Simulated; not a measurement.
# Gd2CuO4: which magnetic order is lowest, part 3 of 3

A self-consistent run ends on one state, which hangs on the start. Several orders of Gd2CuO4 are therefore started and their energies compared.

Plane-wave spin-polarised DFT; first run at LDA with U = 6 eV on Cu d and U = 6 eV on Gd f; each input names its own settings.

So far. Step 6 (Start 5: antiferro q=(1/2,1/2,1/2) +−+−+−): The run ends antiferromagnetic, with moments up to 6.84 μB; some typed moments fell under 0.15 μB, 0.531 meV an atom below the first run in free energy. Step 7 (Run 6 (antiferro q=(1/2,1/2,1/2) +−+−−+)): The run ends antiferromagnetic, with moments up to 6.84 μB; some typed moments fell under 0.15 μB, 0.531 meV an atom below the first run in free energy.

In doubt: couplings from runs with rigid moments are approximate, which bears on exchange couplings and what follows from them.

## 8. Run 7 (antiferro q=(0,1/2,0) +−+−+−)

Level of this step: LDA with U = 6 eV on Gd f and U = 6 eV on Cu d; plane-wave spin-polarised DFT, collinear, default PAW files, self-consistent single point.

The same order again, its shells started from the orbital state of the lowest run.

input.yaml reads:

```yaml
crystal:
  lattice:
    - [-1.945, 1.945, 5.9]
    - [3.89, -3.89, 11.8]
    - [1.945, 1.945, -5.9]
  atoms:
    - { symbol: Gd, position: [0.35, 0.175, 0.0], spin: 7.0 }
    - { symbol: Gd, position: [0.35, 0.675, 0.0], spin: -7.0 }
    - { symbol: Gd, position: [0.65, 0.325, 0.0], spin: 7.0 }
    - { symbol: Gd, position: [0.65, 0.825, 0.0], spin: -7.0 }
    - { symbol: Cu, position: [0.0, 0.0, 0.0], spin: 1.0 }
    - { symbol: Cu, position: [0.0, 0.5, 0.0], spin: -1.0 }
    - { symbol: O, position: [0.75, 0.125, 0.5] }
    - { symbol: O, position: [0.75, 0.625, 0.5] }
    - { symbol: O, position: [0.25, 0.375, 0.5] }
    - { symbol: O, position: [0.25, 0.875, 0.5] }
    - { symbol: O, position: [0.5, 0.0, 0.5] }
    - { symbol: O, position: [0.5, 0.5, 0.5] }
    - { symbol: O, position: [0.0, 0.25, 0.5] }
    - { symbol: O, position: [0.0, 0.75, 0.5] }
magnetization:
  spin_polarized: true
kpoints:
  mp_grid: { grid: [10, 5, 10] }
hamiltonian:
  xc: lda
  hubbard:
    occupation_matrices:
      a0_more:
        matrix:
          - [0.998, 0.0, 0.0, 0.0, 0.0, 0.0, 0.0]
          - [0.0, 0.998, 0.0, 0.0, 0.0, 0.0, 0.0]
          - [0.0, 0.0, 0.998, 0.0, 0.0, 0.0, 0.0]
          - [0.0, 0.0, 0.0, 0.998, 0.0, 0.0, 0.0]
          - [0.0, 0.0, 0.0, 0.0, 0.998, 0.0, 0.0]
          - [0.0, 0.0, 0.0, 0.0, 0.0, 0.998, 0.0]
          - [0.0, 0.0, 0.0, 0.0, 0.0, 0.0, 0.998]
      a0_less:
        matrix:
          - [0.0067, 0.0, 0.0, 0.0, 0.0, 0.0, 0.0]
          - [0.0, 0.0072, 0.0, 0.0, 0.0, 0.0002, 0.0]
          - [0.0, 0.0, 0.0072, 0.0, 0.0, 0.0, -0.0002]
          - [0.0, 0.0, 0.0, 0.0236, 0.0, 0.0, 0.0]
          - [0.0, 0.0, 0.0, 0.0, 0.0054, 0.0, 0.0]
          - [0.0, 0.0002, 0.0, 0.0, 0.0, 0.0091, 0.0]
          - [0.0, 0.0, -0.0002, 0.0, 0.0, 0.0, 0.0091]
      a1_more:
        matrix:
          - [0.998, 0.0, 0.0, 0.0, 0.0, 0.0, 0.0]
          - [0.0, 0.998, 0.0, 0.0, 0.0, 0.0, 0.0]
          - [0.0, 0.0, 0.998, 0.0, 0.0, 0.0, 0.0]
          - [0.0, 0.0, 0.0, 0.998, 0.0, 0.0, 0.0]
          - [0.0, 0.0, 0.0, 0.0, 0.998, 0.0, 0.0]
          - [0.0, 0.0, 0.0, 0.0, 0.0, 0.998, 0.0]
          - [0.0, 0.0, 0.0, 0.0, 0.0, 0.0, 0.998]
      a1_less:
        matrix:
          - [0.0067, 0.0, 0.0, 0.0, 0.0, 0.0, 0.0]
          - [0.0, 0.0072, 0.0, 0.0, 0.0, 0.0002, 0.0]
          - [0.0, 0.0, 0.0072, 0.0, 0.0, 0.0, -0.0002]
          - [0.0, 0.0, 0.0, 0.0236, 0.0, 0.0, 0.0]
          - [0.0, 0.0, 0.0, 0.0, 0.0054, 0.0, 0.0]
          - [0.0, 0.0002, 0.0, 0.0, 0.0, 0.0091, 0.0]
          - [0.0, 0.0, -0.0002, 0.0, 0.0, 0.0, 0.0091]
      a2_more:
        matrix:
          - [0.9777, 0.0, 0.0, 0.0, 0.0001]
          - [0.0, 0.9962, 0.0001, 0.0, 0.0]
          - [0.0, 0.0001, 0.9962, 0.0, 0.0]
          - [0.0, 0.0, 0.0, 0.9578, 0.0]
          - [0.0001, 0.0, 0.0, 0.0, 0.997]
      a2_less:
        matrix:
          - [0.9756, 0.0, 0.0, 0.0, -0.0001]
          - [0.0, 0.9959, -0.0001, 0.0, 0.0]
          - [0.0, -0.0001, 0.9959, 0.0, 0.0]
          - [0.0, 0.0, 0.0, 0.5715, 0.0]
          - [-0.0001, 0.0, 0.0, 0.0, 0.997]
    sites:
      - { site: 0, l: f, u_eff: 6.0, starting_ns: [{ spin: up, occupation_matrix: a0_more }, { spin: down, occupation_matrix: a0_less }] }
      - { site: 1, l: f, u_eff: 6.0, starting_ns: [{ spin: up, occupation_matrix: a0_less }, { spin: down, occupation_matrix: a0_more }] }
      - { site: 2, l: f, u_eff: 6.0, starting_ns: [{ spin: up, occupation_matrix: a1_more }, { spin: down, occupation_matrix: a1_less }] }
      - { site: 3, l: f, u_eff: 6.0, starting_ns: [{ spin: up, occupation_matrix: a1_less }, { spin: down, occupation_matrix: a1_more }] }
      - { site: 4, l: d, u_eff: 6.0, starting_ns: [{ spin: up, occupation_matrix: a2_more }, { spin: down, occupation_matrix: a2_less }] }
      - { site: 5, l: d, u_eff: 6.0, starting_ns: [{ spin: up, occupation_matrix: a2_less }, { spin: down, occupation_matrix: a2_more }] }
    projectors: ortho-atomic
scf:
  occupations: { method: fermi_dirac, width: 0.05 }
  lower_state_search: "off"
checkpoint:
  write: ground.run
  compress: false
  write_wavefunctions: false
  write_every: 100000
```

Started as:

```
> dft run input.yaml --threads 4 --pin off --max-ram 8192MiB --backend cpu --events-out ev --progress --plain --runs-dir out
```

Numbers of over 12 decimals in the logs are rounded to 6 here.

The log of the run:

```text
[...]
SCF iter  14: F=—  HF=-54075.025836 eV  |F-HF|=—  |Δ(HF+E_count)|=   1.41e-2  Δρ=2.04e-3 (↑2.04e-3 ↓2.04e-3)  dr2=7.67e-3  dr2_m=3.93e-3  M=0.000 μB ∫|m|=28.502 μB  β_m=0.64  ethr=6.21e-7  ⟨swp⟩=3.1  Hψ=53506  notcnv=0  defer=7255
SCF iter  15: F=—  HF=-54075.037856 eV  |F-HF|=—  |Δ(HF+E_count)|=   1.20e-2  Δρ=2.30e-3 (↑2.30e-3 ↓2.30e-3)  dr2=2.56e-2  dr2_m=3.25e-4  M=0.000 μB ∫|m|=28.357 μB  β_m=0.92  ethr=6.21e-7  ⟨swp⟩=2.8  Hψ=47455  notcnv=0  defer=7255
Error: SIGTERM received: cancelled by the caller after 15 completed SCF iterations
```

Elapsed: 7.3 min, on 4 threads of Arm Neoverse N1, shared host; peak memory 5.8 GiB.

Residual by cycle:

cycle, log10 residual and a bar from the least value:
```
        1        1.5 ##############################
        2        0.8 #########################
        4        0.2 #####################
        5       -0.2 ##################
        6       -1.1 #############
        7       -1.9 ########
        9       -1.9 ########
       10       -2.8 #
       11       -3.0 
       12       -1.3 ###########
       14       -2.1 ######
       15       -1.6 #########
```

The run was cut off at its time limit.

After 15 cycles the residual stands at 0.026.

The program's message: “Error: SIGTERM received: cancelled by the caller after 15 completed SCF iterations”

## 9. Order 8, typed as ferro +++

The same order again, its shells started from the orbital state of the lowest run.

input.yaml, as its differences from that of step 8:

```diff
@@ -3,19 +3,12 @@
     - [-1.945, 1.945, 5.9]
-    - [3.89, -3.89, 11.8]
+    - [1.945, -1.945, 5.9]
     - [1.945, 1.945, -5.9]
   atoms:
-    - { symbol: Gd, position: [0.35, 0.175, 0.0], spin: 7.0 }
-    - { symbol: Gd, position: [0.35, 0.675, 0.0], spin: -7.0 }
-    - { symbol: Gd, position: [0.65, 0.325, 0.0], spin: 7.0 }
-    - { symbol: Gd, position: [0.65, 0.825, 0.0], spin: -7.0 }
+    - { symbol: Gd, position: [0.35, 0.35, 0.0], spin: 7.0 }
+    - { symbol: Gd, position: [0.65, 0.65, 0.0], spin: 7.0 }
     - { symbol: Cu, position: [0.0, 0.0, 0.0], spin: 1.0 }
-    - { symbol: Cu, position: [0.0, 0.5, 0.0], spin: -1.0 }
-    - { symbol: O, position: [0.75, 0.125, 0.5] }
-    - { symbol: O, position: [0.75, 0.625, 0.5] }
-    - { symbol: O, position: [0.25, 0.375, 0.5] }
-    - { symbol: O, position: [0.25, 0.875, 0.5] }
+    - { symbol: O, position: [0.75, 0.25, 0.5] }
+    - { symbol: O, position: [0.25, 0.75, 0.5] }
     - { symbol: O, position: [0.5, 0.0, 0.5] }
-    - { symbol: O, position: [0.5, 0.5, 0.5] }
-    - { symbol: O, position: [0.0, 0.25, 0.5] }
-    - { symbol: O, position: [0.0, 0.75, 0.5] }
+    - { symbol: O, position: [0.0, 0.5, 0.5] }
 magnetization:
@@ -23,3 +16,3 @@
 kpoints:
-  mp_grid: { grid: [10, 5, 10] }
+  mp_grid: { grid: [10, 10, 10] }
 hamiltonian:
@@ -80,7 +73,4 @@
       - { site: 0, l: f, u_eff: 6.0, starting_ns: [{ spin: up, occupation_matrix: a0_more }, { spin: down, occupation_matrix: a0_less }] }
-      - { site: 1, l: f, u_eff: 6.0, starting_ns: [{ spin: up, occupation_matrix: a0_less }, { spin: down, occupation_matrix: a0_more }] }
-      - { site: 2, l: f, u_eff: 6.0, starting_ns: [{ spin: up, occupation_matrix: a1_more }, { spin: down, occupation_matrix: a1_less }] }
-      - { site: 3, l: f, u_eff: 6.0, starting_ns: [{ spin: up, occupation_matrix: a1_less }, { spin: down, occupation_matrix: a1_more }] }
-      - { site: 4, l: d, u_eff: 6.0, starting_ns: [{ spin: up, occupation_matrix: a2_more }, { spin: down, occupation_matrix: a2_less }] }
-      - { site: 5, l: d, u_eff: 6.0, starting_ns: [{ spin: up, occupation_matrix: a2_less }, { spin: down, occupation_matrix: a2_more }] }
+      - { site: 1, l: f, u_eff: 6.0, starting_ns: [{ spin: up, occupation_matrix: a1_more }, { spin: down, occupation_matrix: a1_less }] }
+      - { site: 2, l: d, u_eff: 6.0, starting_ns: [{ spin: up, occupation_matrix: a2_more }, { spin: down, occupation_matrix: a2_less }] }
     projectors: ortho-atomic
```

The log of the run:

```text
[...]
Crystal: 7 atoms, lattice volume = 89.279 Å³
Basis set: ecut = 420 eV, 1767 PW (Γ), FFT grids on a1+a3, a2+a3, a3
Bands: 57, of which v1, the nominal top of the filled ones, is band 40 counted from 1 (39 counted from 0)
Symmetry: 8 space group operations
k-points: 171 of 1000
[...]
Starting moments: Σ|m| = 15 μB on 3 of 7 sites
[...]
Free energy (F): -27037.515889 eV
[...]
Internal energy: -27037.508655 eV  (E = F + TS)
E sigma→0 (E₀):  -27037.512272 eV
Entropy (-TS):   -0.007234 eV (-1.033 meV/atom)
Fermi energy:    11.718646 eV
[...]
--- Specified on-site occupations, and those of the state reported ---
  electrons in the specified blocks: 23.5694 specified, 23.6693 found
[...]
Occupation matrices written to <dir>
[key lines of the parts left out:]
SCF converged after 30 iterations
Magnetization: 13.9800 μB (46.4900 up, 32.5100 down)
```

Wall time 2 min (4 threads); peak memory 1.6 GiB.

The run ends ferromagnetic, with moments up to 6.84 μB; some typed moments fell under 0.15 μB.

It ends on the same state as the earlier run of this order.

## 10. Order 9, typed as ferri ++−

An open shell under U can end in several orbital states, so this order is run again from the occupation matrices of the lowest run so far.

input.yaml, as its differences from that of step 9:

```diff
@@ -8,3 +8,3 @@
     - { symbol: Gd, position: [0.65, 0.65, 0.0], spin: 7.0 }
-    - { symbol: Cu, position: [0.0, 0.0, 0.0], spin: 1.0 }
+    - { symbol: Cu, position: [0.0, 0.0, 0.0], spin: -1.0 }
     - { symbol: O, position: [0.75, 0.25, 0.5] }
@@ -74,3 +74,3 @@
       - { site: 1, l: f, u_eff: 6.0, starting_ns: [{ spin: up, occupation_matrix: a1_more }, { spin: down, occupation_matrix: a1_less }] }
-      - { site: 2, l: d, u_eff: 6.0, starting_ns: [{ spin: up, occupation_matrix: a2_more }, { spin: down, occupation_matrix: a2_less }] }
+      - { site: 2, l: d, u_eff: 6.0, starting_ns: [{ spin: up, occupation_matrix: a2_less }, { spin: down, occupation_matrix: a2_more }] }
     projectors: ortho-atomic
```

The log of the run:

```text
[...]
Crystal: 7 atoms, lattice volume = 89.279 Å³
Basis set: ecut = 420 eV, 1767 PW (Γ), FFT grids on a1+a3, a2+a3, a3
Bands: 57, of which v1, the nominal top of the filled ones, is band 40 counted from 1 (39 counted from 0)
Symmetry: 8 space group operations
k-points: 171 of 1000
[...]
Starting moments: Σ|m| = 15 μB on 3 of 7 sites
[...]
Free energy (F): -27037.515889 eV
[...]
Internal energy: -27037.508660 eV  (E = F + TS)
E sigma→0 (E₀):  -27037.512274 eV
Entropy (-TS):   -0.007229 eV (-1.033 meV/atom)
Fermi energy:    11.718696 eV
[...]
--- Specified on-site occupations, and those of the state reported ---
  electrons in the specified blocks: 23.5694 specified, 23.6693 found
[...]
Occupation matrices written to <dir>
[key lines of the parts left out:]
SCF converged after 31 iterations
Magnetization: 13.9801 μB (46.4900 up, 32.5100 down)
```

It took 2 min on 4 threads; peak memory 1.6 GiB.

The run ends ferromagnetic, with moments up to 6.84 μB; some typed moments fell under 0.15 μB.

It ends on the same state as the earlier run of this order.

## 11. Ranking

Lowest of the starts tried; no proof of the ground state; «order kept» is no where a typed moment turned over or fell under 0.15 μB. Ranking, by row:

| typed order | final state | order kept | energy over the lowest (meV an atom) | energy (meV a magnetic atom) | largest moment (μB) | net moment (μB a cell) | atoms |
| --- | --- | --- | --- | --- | --- | --- | --- |
| antiferro q=(0,0,1/2) +-+--+ | antiferromagnetic | yes | 0 | 0 | 6.839 | 0 | 14 |
| antiferro q=(1/2,1/2,1/2) +-+-+- | antiferromagnetic | no | 3.916 | 9.138 | 6.839 | 0 | 14 |
| antiferro q=(1/2,1/2,1/2) +-+--+ | antiferromagnetic | no | 3.916 | 9.138 | 6.839 | 0 | 14 |
| antiferro q=(0,1/2,0) +-+-+- | antiferromagnetic | no | 4.218 | 9.841 | 6.839 | 0 | 14 |
| ferro +++ | ferromagnetic | no | 4.447 | 10.38 | 6.838 | 13.98 | 7 |
| ferri ++- | ferromagnetic | no | 4.447 | 10.38 | 6.838 | 13.98 | 7 |

## 12. What came out

```
lowest state found                : antiferromagnetic (typed antiferro q=(0,0,1/2) +−+−−+)
largest site moment in that state : 6.84 μB
net moment a cell in that state   : 0 μB
next state                        : antiferromagnetic, 9.14 meV a magnetic atom higher
```

**Reading.** Of the runs that finished, the antiferromagnetic state from the start «antiferro q=(0,0,1/2) +−+−−+» lies lowest, with moments up to 6.84 μB, 9.1 meV a magnetic atom below the next, another antiferromagnetic state. 5 of 6 starts lost or turned typed moments, so their energies belong to the state reached, not the one typed. A coupling run on the lowest state with moments reads a negative rotation (-2.8 meV a cell at q = (0.00, 0.00, 0.00) of its cell, a point of a coarse mesh), so another order, collinear or not, may lie lower; for orders in the ranking the self-consistent energies outweigh this reading. Some runs did not keep the orbital occupations they were started from; how far that moves their energies was not tested.

To bear in mind: Only free energies at a smearing of 0.05 eV are compared; with states at the Fermi level the differences shift at zero width. Only 4 distinct collinear end states were compared; further patterns, canted and longer-period orders are not in the ranking. The cell is a database entry; whether it is the phase that this substance takes at low temperature was not checked, so the results belong to this structure alone. The program's own search for lower states was off in the run that this rests on. The 4f shell is half filled, so it carries no orbital moment to first order.

[Logs and program files are shortened in this print: banners, set-up blocks, solver, clock and traceback lines can be left out without a mark of their own.]

[Logs are printed without paths, hosts, clocks, repeated set-up lines and the standing remarks that a program may print on its own settings, such as how far it seeks lower states.]

[Hosts, paths, dates, database ids (printed as entryN), source tags and the programs' standing remarks are cut or masked in the printed files.]

[Where a cell is said to come from a database of computed structures, the database is the Materials Project.]
